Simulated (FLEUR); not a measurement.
# KMnF3: parallel and opposed starts, part 2 of 3

Wanted: the moments of KMnF3 and the energy of each order that was tried.

FLEUR MaX-R8.1; PBE with U = 4 eV on Mn d; all-electron FLAPW, Dirac cores, scalar-relativistic bands.

So far, largest spin moment in the muffin-tin sphere (μB): step 2 (run 1 (ferro +)) 4.72.

## (3) Start 2: antiferro q=(0,1/2,1/2) +-

Reversing part of the moments tests the sign of the couplings between them.

The cell is doubled to 10 atoms to hold this order. The mesh is halved along the doubled vector, so that both cells sample the same points. The k list default-1 (kpts.xml, not shown) is a Γ-centred 6×3×6 mesh.

inp.xml

```
<?xml version="1.0" encoding="UTF-8" standalone="no"?>
<fleurInput fleurInputVersion="0.39">
   <comment>
      KMnF3
   </comment>
   <calculationSetup>
      <cutoffs Kmax="4.32" Gmax="13.0" GmaxXC="13.0" numbands="0"/>
      <scfLoop itmax="120" minDistance="0.0001" maxIterBroyd="15" imix="Anderson" alpha="0.05" precondParam="0.0" spinf="2.0" sdNocoIR="T"/>
      <coreElectrons ctail="T" frcor="F" kcrel="0" coretail_lmax="0"/>
      <xcFunctional name="pbe" relativisticCorrections="F"/>
      <magnetism jspins="2"/>
      <soc l_soc="F" theta="0.0" phi="0.0" spav="F"/>
      <expertModes spex="0" secvar="F"/>
      <geometryOptimization l_f="F" forcealpha="1.0" forcemix="BFGS" epsdisp="0.00001" epsforce="0.00001"/>
      <ldaU l_linMix="F" mixParam="0.05" spinf="1.0"/>
   </calculationSetup>
   <cell>
      <bzIntegration valenceElectrons="90.0" mode="hist" fermiSmearingEnergy="0.00183747">
         <kPointListSelection listName="default-1"/>
         <xi:include xmlns:xi="http://www.w3.org/2001/XInclude" href="kpts.xml"> </xi:include>
      </bzIntegration>
      <xi:include xmlns:xi="http://www.w3.org/2001/XInclude" href="sym.xml"> </xi:include>
      <bulkLattice scale="1.0">
         <bravaisMatrix>
            <row-1>    7.9166296537867797     0.0000000000000000     0.0000000000000000</row-1>
            <row-2>    0.0000000000000000    15.8332593075735595     0.0000000000000000</row-2>
            <row-3>    0.0000000000000000     7.9166296537867797     7.9166296537867797</row-3>
         </bravaisMatrix>
      </bulkLattice>
   </cell>
   <atomSpecies>
      <species name="Potassium (K)" element="K" atomicNumber="19">
         <mtSphere radius="2.8" gridPoints="925" logIncrement="0.013"/>
         <atomicCutoffs lmax="10" lnonsphr="8"/>
         <electronConfig flipSpins="F">
            <coreConfig>(1s1/2) (2s1/2) (2p1/2) (2p3/2)</coreConfig>
            <valenceConfig>(3s1/2) (3p1/2) (3p3/2) (4s1/2)</valenceConfig>
            <stateOccupation state="(4s1/2)" spinUp="0.500000" spinDown="0.500000"/>
         </electronConfig>
         <energyParameters s="4" p="4" d="3" f="4"/>
         <lo type="SCLO" l="0" n="3" eDeriv="0"/>
         <lo type="SCLO" l="1" n="3" eDeriv="0"/>
      </species>
      <species name="Manganese 4.502" element="Mn" atomicNumber="25">
         <mtSphere radius="2.47" gridPoints="817" logIncrement="0.015"/>
         <atomicCutoffs lmax="10" lnonsphr="8"/>
         <electronConfig flipSpins="F">
            <coreConfig>(1s1/2) (2s1/2) (2p1/2) (2p3/2)</coreConfig>
            <valenceConfig>(3s1/2) (3p1/2) (3p3/2) (4s1/2) (3d3/2) (3d5/2)</valenceConfig>
            <stateOccupation state="(3d3/2)" spinUp="1.751" spinDown="0.249"/>
            <stateOccupation state="(3d5/2)" spinUp="3.0" spinDown="0.0"/>
         </electronConfig>
         <energyParameters s="4" p="4" d="3" f="4"/>
         <ldaU l="2" U="4.0" J="0.0" l_amf="F"/>
         <lo type="SCLO" l="0" n="3" eDeriv="0"/>
         <lo type="SCLO" l="1" n="3" eDeriv="0"/>
      </species>
      <species name="Manganese -4.502" element="Mn" atomicNumber="25">
         <mtSphere radius="2.47" gridPoints="817" logIncrement="0.015"/>
         <atomicCutoffs lmax="10" lnonsphr="8"/>
         <electronConfig flipSpins="F">
            <coreConfig>(1s1/2) (2s1/2) (2p1/2) (2p3/2)</coreConfig>
            <valenceConfig>(3s1/2) (3p1/2) (3p3/2) (4s1/2) (3d3/2) (3d5/2)</valenceConfig>
            <stateOccupation state="(3d3/2)" spinUp="0.249" spinDown="1.751"/>
            <stateOccupation state="(3d5/2)" spinUp="0.0" spinDown="3.0"/>
         </electronConfig>
         <energyParameters s="4" p="4" d="3" f="4"/>
         <ldaU l="2" U="4.0" J="0.0" l_amf="F"/>
         <lo type="SCLO" l="0" n="3" eDeriv="0"/>
         <lo type="SCLO" l="1" n="3" eDeriv="0"/>
      </species>
      <species name="Fluorine (F)" element="F" atomicNumber="9">
         <mtSphere radius="1.39" gridPoints="461" logIncrement="0.023"/>
         <atomicCutoffs lmax="6" lnonsphr="4"/>
         <electronConfig flipSpins="F">
            <coreConfig>(1s1/2)</coreConfig>
            <valenceConfig>(2s1/2) (2p1/2) (2p3/2)</valenceConfig>
            <stateOccupation state="(2p1/2)" spinUp="0.833333" spinDown="0.833333"/>
            <stateOccupation state="(2p3/2)" spinUp="1.666667" spinDown="1.666667"/>
         </electronConfig>
         <energyParameters s="2" p="2" d="3" f="4"/>
      </species>
   </atomSpecies>
   <atomGroups>
      <atomGroup species="Potassium (K)">
         <relPos label="                   1">1.000/2.000 .0000000000 1.000/2.000</relPos>
         <relPos label="                   2">1.000/2.000 1.000/2.000 1.000/2.000</relPos>
         <force calculate="T" relaxXYZ="TTT"/>
      </atomGroup>
      <atomGroup species="Manganese 4.502">
         <relPos label="                   3">.0000000000 .0000000000 .0000000000</relPos>
         <force calculate="T" relaxXYZ="TTT"/>
      </atomGroup>
      <atomGroup species="Manganese -4.502">
         <relPos label="                   4">.0000000000 1.000/2.000 .0000000000</relPos>
         <force calculate="T" relaxXYZ="TTT"/>
      </atomGroup>
      <atomGroup species="Fluorine (F)">
         <relPos label="                   5">1.000/2.000 .0000000000 .0000000000</relPos>
         <force calculate="T" relaxXYZ="TTT"/>
      </atomGroup>
      <atomGroup species="Fluorine (F)">
         <relPos label="                   6">1.000/2.000 1.000/2.000 .0000000000</relPos>
         <force calculate="T" relaxXYZ="TTT"/>
      </atomGroup>
      <atomGroup species="Fluorine (F)">
         <relPos label="                   7">.0000000000 1.000/4.000 .0000000000</relPos>
         <relPos label="                   8">.0000000000 -1.000/4.000 .0000000000</relPos>
         <force calculate="T" relaxXYZ="TTT"/>
      </atomGroup>
      <atomGroup species="Fluorine (F)">
         <relPos label="                   9">.0000000000 -1.000/4.000 1.000/2.000</relPos>
         <relPos label="                  10">.0000000000 1.000/4.000 1.000/2.000</relPos>
         <force calculate="T" relaxXYZ="TTT"/>
      </atomGroup>
   </atomGroups>
   <output dos="F" band="F" slice="F">
      <bandDOS minEnergy="-.5*Htr" maxEnergy="0.5*Htr" sigma="0.015" storeEVData="T"/>
      <plotting iplot="0" polar="F">
         <plot TwoD="T" vec1="  1.0  0.0  0.0" vec2="  0.0  1.0  0.0" vec3="  0.0  0.0  1.0" zero="  0.0  0.0  0.0" file="plot"/>
      </plotting>
      <moessbauerParams electricFieldGradient="F" isomerShift="F" coreHyperfine="F" valenceHyperfine="F"/>
   </output>
</fleurInput>
```

crystal.txt

```
KMnF3
&input film=F cartesian=F /
4.18930000000  0.00000000000  0.00000000000
0.00000000000  8.37860000000  0.00000000000
0.00000000000  4.18930000000  4.18930000000
1.8897261246
1.0 1.0 1.0

10
19 0.50000000000  0.00000000000  0.50000000000
19 0.50000000000  0.50000000000  0.50000000000
25 0.00000000000  0.00000000000  0.00000000000 : 4.502
25 0.00000000000  0.50000000000  0.00000000000 : -4.502
9 0.50000000000  0.00000000000  0.00000000000
9 0.50000000000  0.50000000000  0.00000000000
9 0.00000000000  0.25000000000  0.00000000000
9 0.00000000000  0.75000000000  0.00000000000
9 0.00000000000  0.75000000000  0.50000000000
9 0.00000000000  0.25000000000  0.50000000000

&kpt div1=6 div2=3 div3=6 gamma=T /
```

Run with:

```console
> OMP_NUM_THREADS=1 inpgen -f crystal.txt > inpgen.log  # inp.xml is then edited as shown
> OMP_NUM_THREADS=1 mpirun -n 4 fleur_MPI > fleur.log
```

Output:

```text
[banner, memory and clock lines left out]
Welcome to FLEUR        (www.flapw.de)
      MaX-Release 8.1          (www.max-centre.eu)

 ========== k-point set info ==========
 Selected k-point list: default-1
 k-point list type: mesh
 6 x 3 x 6
 Number of k points: 32

 ------------Calculation Setup---------------------------
 Number of PE/node        :            4
 Number of OMP-threads    :            1
 k-points in parallel     :            4
 pe's per k-point         :            1
 No of k-point loops      :            8
 Eigenvalue solver        :       lapack
 Number of basis functions:         1431
 Approximate size of matrices (H+S) per k-point:         0.031 GB
 no density matrix found ... skipping LDA+U
 Reset of history
 Iteration:     1   Distance:      13.24923581 me/bohr^3
 Iteration:     2   Distance:      11.93388137 me/bohr^3
 Iteration:     3   Distance:      10.49856089 me/bohr^3
 Iteration:     4   Distance:       5.82114357 me/bohr^3
 Iteration:     5   Distance:       3.88916800 me/bohr^3
 Iteration:     6   Distance:       1.52341668 me/bohr^3
 Iteration:     7   Distance:       0.43678984 me/bohr^3
 Iteration:     8   Distance:       0.52157842 me/bohr^3
 Iteration:     9   Distance:       0.12535291 me/bohr^3
 Iteration:    10   Distance:       0.04245263 me/bohr^3
 Iteration:    11   Distance:       0.02247573 me/bohr^3
 Iteration:    12   Distance:       0.01410969 me/bohr^3
 Iteration:    13   Distance:       0.00836751 me/bohr^3
 Iteration:    14   Distance:       0.00205094 me/bohr^3
 Iteration:    15   Distance:       0.00179598 me/bohr^3
 Iteration:    16   Distance:       0.00029757 me/bohr^3
 Iteration:    17   Distance:       0.00028493 me/bohr^3
 Iteration:    18   Distance:       0.00015442 me/bohr^3
 Iteration:    19   Distance:       0.00004413 me/bohr^3

 ********************************************************************
 Run finished successfully
 Stop message:
   all done
 ********************************************************************

--- out.xml (last complete iteration) ---
<iteration numberForCurrentRun="   19" overallNumber="   19">
         [... left out ...]
         <bandgap value="3.4263270110" units="eV"/>
         <sumValenceSingleParticleEnergies value="-41.8221286217" units="Htr"/>
         <FermiEnergy value="0.1756775773" units="Htr"/>
         <valenceDensity>
            <mtCharges spin="1">
               <mtCharge atomType="1" total="3.9629629" s="1.0035476" p="2.9264898" d="0.0256107" f="0.0052489"/>
               <mtCharge atomType="2" total="9.2353196" s="1.1221397" p="3.1548051" d="4.8887064" f="0.0454937"/>
               <mtCharge atomType="3" total="4.5373407" s="1.1011018" p="3.1358858" d="0.2302687" f="0.0452236"/>
               <mtCharge atomType="4" total="2.8339694" s="0.8045166" p="2.0274729" d="0.0016857" f="0.0002430"/>
               <mtCharge atomType="5" total="2.7908317" s="0.7996008" p="1.9909535" d="0.0002063" f="0.0000561"/>
               <mtCharge atomType="6" total="2.8121870" s="0.8022323" p="2.0087978" d="0.0009774" f="0.0001460"/>
               <mtCharge atomType="7" total="2.8122217" s="0.8022328" p="2.0088323" d="0.0009771" f="0.0001460"/>
            </mtCharges>
            <mtCharges spin="2">
               <mtCharge atomType="1" total="3.9629629" s="1.0035476" p="2.9264898" d="0.0256107" f="0.0052489"/>
               <mtCharge atomType="2" total="4.5373407" s="1.1011018" p="3.1358858" d="0.2302687" f="0.0452236"/>
               <mtCharge atomType="3" total="9.2353196" s="1.1221397" p="3.1548051" d="4.8887064" f="0.0454937"/>
               <mtCharge atomType="4" total="2.7908317" s="0.7996008" p="1.9909535" d="0.0002063" f="0.0000561"/>
               <mtCharge atomType="5" total="2.8339694" s="0.8045166" p="2.0274729" d="0.0016857" f="0.0002430"/>
               <mtCharge atomType="6" total="2.8121870" s="0.8022323" p="2.0087978" d="0.0009774" f="0.0001460"/>
               <mtCharge atomType="7" total="2.8122217" s="0.8022328" p="2.0088323" d="0.0009771" f="0.0001460"/>
            </mtCharges>
            <spinDependentCharge spin="1" total="45.0000000" interstitial="6.4277955" mtSpheres="38.5722045"/>
            <spinDependentCharge spin="2" total="45.0000000" interstitial="6.4277955" mtSpheres="38.5722045"/>
            <totalCharge value="90.0000000000"/>
         </valenceDensity>
         [... left out ...]
         <magneticMomentsInMTSpheres units="muBohr">
            <globalMagMoment atomType="1" vec="0.00000   0.00000   0.00000"/>
            <localMagMoment atomType="1" vec="0.00000   0.00000   0.00000"/>
            <globalMagMoment atomType="2" vec="0.00000   0.00000   4.69798"/>
            <localMagMoment atomType="2" vec="0.00000   0.00000   4.69798"/>
            <globalMagMoment atomType="3" vec="0.00000   0.00000  -4.69798"/>
            <localMagMoment atomType="3" vec="0.00000   0.00000  -4.69798"/>
            <globalMagMoment atomType="4" vec="0.00000   0.00000   0.04314"/>
            <localMagMoment atomType="4" vec="0.00000   0.00000   0.04314"/>
            <globalMagMoment atomType="5" vec="0.00000   0.00000  -0.04314"/>
            <localMagMoment atomType="5" vec="0.00000   0.00000  -0.04314"/>
            <globalMagMoment atomType="6" vec="0.00000   0.00000   0.00000"/>
            <localMagMoment atomType="6" vec="0.00000   0.00000   0.00000"/>
            <globalMagMoment atomType="7" vec="0.00000   0.00000   0.00000"/>
            <localMagMoment atomType="7" vec="0.00000   0.00000   0.00000"/>
         </magneticMomentsInMTSpheres>
         [... left out ...]
         <totalEnergy value="    -4121.1930395332" units="Htr">
            <sumOfEigenvalues value="    -2335.2139076938">
               <coreElectrons value="-2293.3917790721"/>
               <valenceElectrons value="-41.8221286217"/>
            </sumOfEigenvalues>
            <densityCoulombPotentialIntegral value="-6189.0587805543"/>
            <densityEffectivePotentialIntegral value="-6492.2243815691"/>
            <chargeDenXCDenIntegral value="-234.3407428936"/>
            <FockExchangeEnergyValence value="0.0000000000"/>
            <FockExchangeEnergyCore value="0.0000000000"/>
         [... left out ...]
            <dftUCorrection value="-0.7053220017"/>
            <tkbTimesEntropy value="0.0000000000"/>
            <freeEnergy value="-4121.1930395332"/>
            <extrapolationTo0K value="-4121.1930395332"/>
         </totalEnergy>
         [... left out ...]
         <ldaUDensityMatrixConvergence>
            <distance spin="1" distance="0.000001"/>
            <distance spin="2" distance="0.000001"/>
         </ldaUDensityMatrixConvergence>
         <densityConvergence units="me/bohr^3">
            <chargeDensity spin="1" distance="0.0000274081"/>
            <chargeDensity spin="2" distance="0.0000274081"/>
            <overallChargeDensity distance="0.0000441304"/>
            <spinDensity distance="0.0000325166"/>
         </densityConvergence>
      </iteration>
```

Wall time 5.3 min (4 MPI ranks of Intel Xeon Platinum 8488C (Sapphire Rapids), shared host); peak memory 0.92 GiB.

Spin moment in the muffin-tin sphere by atom:

```tsv
atom	spin moment in the muffin-tin sphere (μB)
K1	0.00
K2	0.00
Mn3	4.70
Mn4	-4.70
F5	0.04
F6	-0.04
F7	0.00
F8	0.00
F9	0.00
F10	0.00
```

This step gave:

| Quantity | Value |
| --- | --- |
| free energy | -112143.3756 eV |
| program's band gap on this mesh (in a metal only a level spacing) | 3.426 eV |
| magnetization | 0 μB |
| final state | antiferromagnetic |

It lies 19.8 meV a seeded atom under the first start, and its largest moment is 4.70 μB against 4.72 μB.

## (4) Run 3 (antiferro q=(1/2,1/2,1/2) +-)

Another pattern of signs weighs the neighbour shells otherwise.

This order needs a doubled cell of 10 atoms. The mesh is halved along the doubled vector, so that both cells sample the same points. The k list default-1 (kpts.xml, not shown) is a Γ-centred 3×6×6 mesh.

Changes to inp.xml since step 3:

```diff
@@ -24,5 +24,5 @@
          <bravaisMatrix>
-            <row-1>    7.9166296537867797     0.0000000000000000     0.0000000000000000</row-1>
-            <row-2>    0.0000000000000000    15.8332593075735595     0.0000000000000000</row-2>
-            <row-3>    0.0000000000000000     7.9166296537867797     7.9166296537867797</row-3>
+            <row-1>   15.8332593075735595     0.0000000000000000     0.0000000000000000</row-1>
+            <row-2>    7.9166296537867797     7.9166296537867797     0.0000000000000000</row-2>
+            <row-3>    7.9166296537867797     0.0000000000000000     7.9166296537867797</row-3>
          </bravaisMatrix>
@@ -85,4 +85,4 @@
       <atomGroup species="Potassium (K)">
-         <relPos label="                   1">1.000/2.000 .0000000000 1.000/2.000</relPos>
-         <relPos label="                   2">1.000/2.000 1.000/2.000 1.000/2.000</relPos>
+         <relPos label="                   1">-1.000/4.000 1.000/2.000 1.000/2.000</relPos>
+         <relPos label="                   2">1.000/4.000 1.000/2.000 1.000/2.000</relPos>
          <force calculate="T" relaxXYZ="TTT"/>
@@ -94,3 +94,3 @@
       <atomGroup species="Manganese -4.502">
-         <relPos label="                   4">.0000000000 1.000/2.000 .0000000000</relPos>
+         <relPos label="                   4">1.000/2.000 .0000000000 .0000000000</relPos>
          <force calculate="T" relaxXYZ="TTT"/>
@@ -98,3 +98,4 @@
       <atomGroup species="Fluorine (F)">
-         <relPos label="                   5">1.000/2.000 .0000000000 .0000000000</relPos>
+         <relPos label="                   5">1.000/4.000 .0000000000 .0000000000</relPos>
+         <relPos label="                   6">-1.000/4.000 .0000000000 .0000000000</relPos>
          <force calculate="T" relaxXYZ="TTT"/>
@@ -102,13 +103,6 @@
       <atomGroup species="Fluorine (F)">
-         <relPos label="                   6">1.000/2.000 1.000/2.000 .0000000000</relPos>
-         <force calculate="T" relaxXYZ="TTT"/>
-      </atomGroup>
-      <atomGroup species="Fluorine (F)">
-         <relPos label="                   7">.0000000000 1.000/4.000 .0000000000</relPos>
-         <relPos label="                   8">.0000000000 -1.000/4.000 .0000000000</relPos>
-         <force calculate="T" relaxXYZ="TTT"/>
-      </atomGroup>
-      <atomGroup species="Fluorine (F)">
-         <relPos label="                   9">.0000000000 -1.000/4.000 1.000/2.000</relPos>
-         <relPos label="                  10">.0000000000 1.000/4.000 1.000/2.000</relPos>
+         <relPos label="                   7">-1.000/4.000 1.000/2.000 .0000000000</relPos>
+         <relPos label="                   8">1.000/4.000 1.000/2.000 .0000000000</relPos>
+         <relPos label="                   9">-1.000/4.000 .0000000000 1.000/2.000</relPos>
+         <relPos label="                  10">1.000/4.000 .0000000000 1.000/2.000</relPos>
          <force calculate="T" relaxXYZ="TTT"/>
```

crystal.txt

```
KMnF3
&input film=F cartesian=F /
8.37860000000  0.00000000000  0.00000000000
4.18930000000  4.18930000000  0.00000000000
4.18930000000  0.00000000000  4.18930000000
1.8897261246
1.0 1.0 1.0

10
19 0.75000000000  0.50000000000  0.50000000000
19 0.25000000000  0.50000000000  0.50000000000
25 0.00000000000  0.00000000000  0.00000000000 : 4.502
25 0.50000000000  0.00000000000  0.00000000000 : -4.502
9 0.25000000000  0.00000000000  0.00000000000
9 0.75000000000  0.00000000000  0.00000000000
9 0.75000000000  0.50000000000  0.00000000000
9 0.25000000000  0.50000000000  0.00000000000
9 0.75000000000  0.00000000000  0.50000000000
9 0.25000000000  0.00000000000  0.50000000000

&kpt div1=3 div2=6 div3=6 gamma=T /
```

Output:

```text
[banner, memory and clock lines left out]
Welcome to FLEUR        (www.flapw.de)
      MaX-Release 8.1          (www.max-centre.eu)

 ========== k-point set info ==========
 Selected k-point list: default-1
 k-point list type: mesh
 3 x 6 x 6
 Number of k points: 20

 [... set-up left out ...]
 no density matrix found ... skipping LDA+U
 Reset of history
 Iteration:     1   Distance:      13.22456726 me/bohr^3
 Iteration:     2   Distance:      11.92910396 me/bohr^3
 Iteration:     3   Distance:      10.49506288 me/bohr^3
 Iteration:     4   Distance:       5.82646899 me/bohr^3
[...]
[... left out ...]
            <freeEnergy value="-4121.1936805509"/>
            <extrapolationTo0K value="-4121.1936805509"/>
         </totalEnergy>
         [... left out ...]
         <ldaUDensityMatrixConvergence>
            <distance spin="1" distance="0.000003"/>
            <distance spin="2" distance="0.000003"/>
         </ldaUDensityMatrixConvergence>
         <densityConvergence units="me/bohr^3">
            <chargeDensity spin="1" distance="0.0000571939"/>
            <chargeDensity spin="2" distance="0.0000571939"/>
            <overallChargeDensity distance="0.0000884506"/>
            <spinDensity distance="0.0000725331"/>
         </densityConvergence>
      </iteration>
```

Run time: 3.1 min. Hardware: 4 MPI ranks; peak memory 0.74 GiB; 12 min of CPU time.

Spin moment in the muffin-tin sphere by atom:

```tsv
atom	spin moment in the muffin-tin sphere (μB)
K1	0.00
K2	0.00
Mn3	4.69
Mn4	-4.69
F5	0.00
F6	0.00
F7	0.00
F8	0.00
F9	0.00
F10	0.00
```

Numbers from this step:

```
free energy                                                       : -112143.3930 eV
program's band gap on this mesh (in a metal only a level spacing) : 4.109 eV
magnetization                                                     : 0 μB
final state                                                       : antiferromagnetic
```

It lies 28.5 meV a seeded atom under the first start, and its largest moment is 4.69 μB against 4.72 μB.

[end of part 2 of 3]

[Logs and program files are shortened in this print: banners, set-up blocks, solver, clock and traceback lines can be left out without a mark of their own.]

[Logs are printed without paths, hosts, clocks, repeated set-up lines and the standing remarks that a program may print on its own settings, such as how far it seeks lower states.]

[Hosts, paths, dates, database ids (printed as entryN), source tags and the programs' standing remarks are cut or masked in the printed files.]

[Where a cell is said to come from a database of computed structures, the database is the Materials Project.]
